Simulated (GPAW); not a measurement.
# NdCo5: parallel, opposed and spinless runs

Wanted: the moments of NdCo5 and the energy of each order that was tried.

Main program and level: GPAW 26.7.0; PBE with U = 6 eV on Nd f; plane waves with GPAW's PAW setups, scalar-relativistic.

Most raw output is cut from this account.

### 1. The starting structure

The structure is hexagonal, space group P6/mmm (No. 191). Conventional cell: a = 5.010 Å, b = 5.010 Å, c = 3.960 Å, α = 90.00°, β = 90.00°, γ = 120.00°. Nd has 18 Co at 2.89 to 3.19 Å nearest. Co has 9 Co at 2.45 to 2.89 Å and 3 Nd at 2.89 Å nearest. Nearest to Co lie 8 Co at 2.45 to 2.51 Å and 4 Nd at 3.19 Å. Farther neighbours are not listed.

The settings of this session are not all sound (see the inputs), so it shows what such settings give, not the properties of the crystal.

### 2. Run 1 (ferro ++++++)

Parallel moments need no larger cell; this start tests for a ferromagnetic state only. A Hubbard U of customary size acts on the open shell; it was not fitted to this crystal.

The input, order1.py:

```python
import json
import numpy as np
from ase import Atoms
from ase.parallel import paropen, parprint
from gpaw import GPAW

atoms = Atoms(['Nd', 'Co', 'Co', 'Co', 'Co', 'Co'],
    cell=[[5.01, 0.0, 0.0],
         [-2.505, 4.33878727, 0.0],
         [0.0, 0.0, 3.96]],
    scaled_positions=[[0.0, 0.0, 0.0],
         [0.33333333, 0.66666667, 0.0],
         [0.66666667, 0.33333333, 0.0],
         [0.5, 0.0, 0.5],
         [0.5, 0.5, 0.5],
         [0.0, 0.5, 0.5]],
    pbc=True,
    magmoms=[3.0, 2.0, 2.0, 2.0, 2.0, 2.0])
atoms.calc = GPAW(mode={'name': 'pw', 'ecut': 700},
    xc='PBE',
    kpts={'size': (4, 4, 4), 'gamma': True},
    occupations={'name': 'fermi-dirac', 'width': 0.1},
    convergence={'density': 1e-05, 'energy': 1e-05},
    maxiter=200,
    setups={'Nd': ':f,6.0'},
    symmetry={'tolerance': 1e-4},
    txt='order1.txt')
e = atoms.get_potential_energy(force_consistent=True)
res = {'free_energy': e, 'energy_sigma0': atoms.get_potential_energy(), 'fermi_energy': atoms.calc.get_fermi_level()}
res['moments'] = atoms.get_magnetic_moments().tolist()
res['total'] = atoms.get_magnetic_moment()
parprint('site moments (muB):', np.round(res['moments'], 3))
parprint(f"total moment: {res['total']:.3f} muB")
parprint(f'free energy: {e:.6f} eV')
atoms.calc.write('order1.gpw')
with paropen('results.json', 'w') as f:
    json.dump(res, f)
```

On the command line:

```console
OMP_NUM_THREADS=1 python3 order1.py > order1.log
```

Wall time 3.6 min (1 MPI rank of Arm Neoverse V2, shared host); peak memory 0.32 GiB.

Spin moment in the augmentation sphere by atom:

```tsv
atom	spin moment in the augmentation sphere (μB)
Nd1	2.83
Co2	1.56
Co3	1.56
Co4	1.57
Co5	1.57
Co6	1.57
```

Read from the output:

```
magnetization : 10.33 μB
final state   : ferromagnetic
```

After 39 cycles the largest moment stands at 2.83 μB.

### 3. Run 2 (ferri ++-++-)

Another pattern of signs weighs the neighbour shells otherwise.

order2.py is the script of step 2 with these lines changed:

```diff
@@ -17,3 +17,3 @@
     pbc=True,
-    magmoms=[3.0, 2.0, 2.0, 2.0, 2.0, 2.0])
+    magmoms=[3.0, 2.0, -2.0, 2.0, 2.0, -2.0])
 atoms.calc = GPAW(mode={'name': 'pw', 'ecut': 700},
@@ -26,3 +26,3 @@
     symmetry={'tolerance': 1e-4},
-    txt='order1.txt')
+    txt='order2.txt')
 e = atoms.get_potential_energy(force_consistent=True)
@@ -34,3 +34,3 @@
 parprint(f'free energy: {e:.6f} eV')
-atoms.calc.write('order1.gpw')
+atoms.calc.write('order2.gpw')
 with paropen('results.json', 'w') as f:
```

On the command line:

```console
OMP_NUM_THREADS=1 python3 order2.py > order2.log
```

Wall time 5.9 min (1 MPI rank); peak memory 0.36 GiB.

The run was cut off at its time limit.

It was cut off while still iterating. More time helps where the residual falls; where it has stalled, the mixing must change.

### 4. Order 3, typed as ferri +++++-

An opposed order shows whether the pairs that it reverses prefer unlike signs.

order3.py is the script of step 3 with these lines changed:

```diff
@@ -17,3 +17,3 @@
     pbc=True,
-    magmoms=[3.0, 2.0, -2.0, 2.0, 2.0, -2.0])
+    magmoms=[3.0, 2.0, 2.0, 2.0, 2.0, -2.0])
 atoms.calc = GPAW(mode={'name': 'pw', 'ecut': 700},
@@ -26,3 +26,3 @@
     symmetry={'tolerance': 1e-4},
-    txt='order2.txt')
+    txt='order3.txt')
 e = atoms.get_potential_energy(force_consistent=True)
@@ -34,3 +34,3 @@
 parprint(f'free energy: {e:.6f} eV')
-atoms.calc.write('order2.gpw')
+atoms.calc.write('order3.gpw')
 with paropen('results.json', 'w') as f:
```

On the command line:

```console
OMP_NUM_THREADS=1 python3 order3.py > order3.log
```

Run time: 7 min. Hardware: 1 MPI rank; peak memory 0.36 GiB.

The run was cut off at its time limit.

It was cut off while still iterating. More time helps where the residual falls; where it has stalled, the mixing must change.

### 5. Start 4: ferri +-----

order4.py is the script of step 4 with these lines changed:

```diff
@@ -17,3 +17,3 @@
     pbc=True,
-    magmoms=[3.0, 2.0, 2.0, 2.0, 2.0, -2.0])
+    magmoms=[3.0, -2.0, -2.0, -2.0, -2.0, -2.0])
 atoms.calc = GPAW(mode={'name': 'pw', 'ecut': 700},
@@ -26,3 +26,3 @@
     symmetry={'tolerance': 1e-4},
-    txt='order3.txt')
+    txt='order4.txt')
 e = atoms.get_potential_energy(force_consistent=True)
@@ -34,3 +34,3 @@
 parprint(f'free energy: {e:.6f} eV')
-atoms.calc.write('order3.gpw')
+atoms.calc.write('order4.gpw')
 with paropen('results.json', 'w') as f:
```

On the command line:

```console
OMP_NUM_THREADS=1 python3 order4.py > order4.log
```

Run time: 4.3 min. Hardware: 1 MPI rank; peak memory 0.31 GiB.

Numbers from this step:

* magnetization: -4.219 μB
* final state: ferrimagnetic
* largest moment: 3.076 μB

It lies 5.10 meV a seeded atom over the first start, and its largest moment is 3.08 μB against 2.83 μB.

### 6. Run 5 (no spin polarisation)

This run holds no moments, which gives a state to set the others against.

nospin.py is the script of step 5 with these lines changed:

```diff
@@ -16,4 +16,3 @@
          [0.0, 0.5, 0.5]],
-    pbc=True,
-    magmoms=[3.0, -2.0, -2.0, -2.0, -2.0, -2.0])
+    pbc=True)
 atoms.calc = GPAW(mode={'name': 'pw', 'ecut': 700},
@@ -26,11 +25,7 @@
     symmetry={'tolerance': 1e-4},
-    txt='order4.txt')
+    txt='nospin.txt')
 e = atoms.get_potential_energy(force_consistent=True)
 res = {'free_energy': e, 'energy_sigma0': atoms.get_potential_energy(), 'fermi_energy': atoms.calc.get_fermi_level()}
-res['moments'] = atoms.get_magnetic_moments().tolist()
-res['total'] = atoms.get_magnetic_moment()
-parprint('site moments (muB):', np.round(res['moments'], 3))
-parprint(f"total moment: {res['total']:.3f} muB")
 parprint(f'free energy: {e:.6f} eV')
-atoms.calc.write('order4.gpw')
+atoms.calc.write('nospin.gpw')
 with paropen('results.json', 'w') as f:
```

On the command line:

```console
OMP_NUM_THREADS=1 python3 nospin.py > nospin.log
```

Run time: 2 min. Hardware: 1 MPI rank; peak memory 0.26 GiB.

Read from the output:

```
final state : non-magnetic (no spin polarisation)
```

It lies 874 meV a seeded atom over the first start.

### 7. Another try

A slip in the input shows what the program catches and what it lets pass.

The input, run.py:

```python
import json
import numpy as np
from ase import Atoms
from ase.parallel import paropen, parprint
from gpaw import GPAW

atoms = Atoms(['Nd', 'Co', 'Co', 'Co', 'Co', 'Co'],
    cell=[[5.01, 0.0, 0.0],
         [-2.505, 4.33878727, 0.0],
         [0.0, 0.0, 3.96]],
    scaled_positions=[[0.0, 0.0, 0.0],
         [0.33333333, 0.66666667, 0.0],
         [0.66666667, 0.33333333, 0.0],
         [0.5, 0.0, 0.5],
         [0.5, 0.5, 0.5],
         [0.0, 0.5, 0.5]],
    pbc=True,
    magmoms=[3.0, 2.0, 2.0, 2.0, 2.0, 2.0])
atoms.calc = GPAW(mode={'name': 'pw', 'ecut': 700},
    xc='PBE',
    kpts={'size': (4, 4, 4), 'gamma': True},
    occupations={'name': 'fermi-dirac', 'width': 0.1},
    convergence={'density': 1e-14, 'energy': 1e-05},
    maxiter=50,
    setups={'Nd': ':f,6.0'},
    symmetry={'tolerance': 1e-4},
    txt='run.txt')
e = atoms.get_potential_energy(force_consistent=True)
res = {'free_energy': e, 'energy_sigma0': atoms.get_potential_energy(), 'fermi_energy': atoms.calc.get_fermi_level()}
res['moments'] = atoms.get_magnetic_moments().tolist()
res['total'] = atoms.get_magnetic_moment()
parprint('site moments (muB):', np.round(res['moments'], 3))
parprint(f"total moment: {res['total']:.3f} muB")
parprint(f'free energy: {e:.6f} eV')
atoms.calc.write('run.gpw')
with paropen('results.json', 'w') as f:
    json.dump(res, f)
```

On the command line:

```console
OMP_NUM_THREADS=1 python3 run.py > run.log
```

Wall time 4 min (1 MPI rank); peak memory 0.32 GiB.

The run was cut off at its time limit.

The fault put into the input: a threshold that can't be met.

The threshold lies under the numerical noise.

### 8. Ranking

These are free energies at a smearing of 0.1 eV, so its entropy term is in the differences. They are divided by the number of seeded atoms, so that cells of unlike size compare.

Orders:

```tsv
start	final state	typed order kept	energy over the lowest (meV a seeded atom)	largest site moment (μB)	net moment (μB a primitive cell)	mesh matched	CPU time (s)
ferro ++++++	ferromagnetic	yes	0	2.831	10.33	yes	215.6
ferri +-----	ferrimagnetic	yes	5.098	3.076	4.219	yes	259.6
no spin polarisation	non-magnetic	-	873.9	0	0	yes	117.4
```

### 9. Outcome

* lowest state found: ferromagnetic (typed ferro ++++++)
* largest site moment: 2.83 μB
* next state: ferrimagnetic, 5.10 meV a seeded atom higher
* run without spin seeds, over the lowest: 874 meV a seeded atom

**Reading.** The lowest state found is ferromagnetic, reached from the start ferro ++++++, with moments up to 2.83 μB. The next state costs 5.1 meV a seeded atom. 2 starts gave no converged result and are missing from the ranking; a lower order may hide there. Under a U a spinless open shell is left with part-filled orbitals, which the U penalises, so its energy is no clean measure of what the moments gain. This is the lowest of 3 finished starts, no proof of the ground state. Open f shells have many stationary orbital fillings, so the state need not be the lowest, and spin-only moments miss the orbital part.

[Logs and program files are shortened in this print: banners, set-up blocks, solver, clock and traceback lines can be left out without a mark of their own.]

[Logs are printed without paths, hosts, clocks, repeated set-up lines and the standing remarks that a program may print on its own settings, such as how far it seeks lower states.]

[Hosts, paths, dates, database ids (printed as entryN), source tags and the programs' standing remarks are cut or masked in the printed files.]

[Where a cell is said to come from a database of computed structures, the database is the Materials Project.]
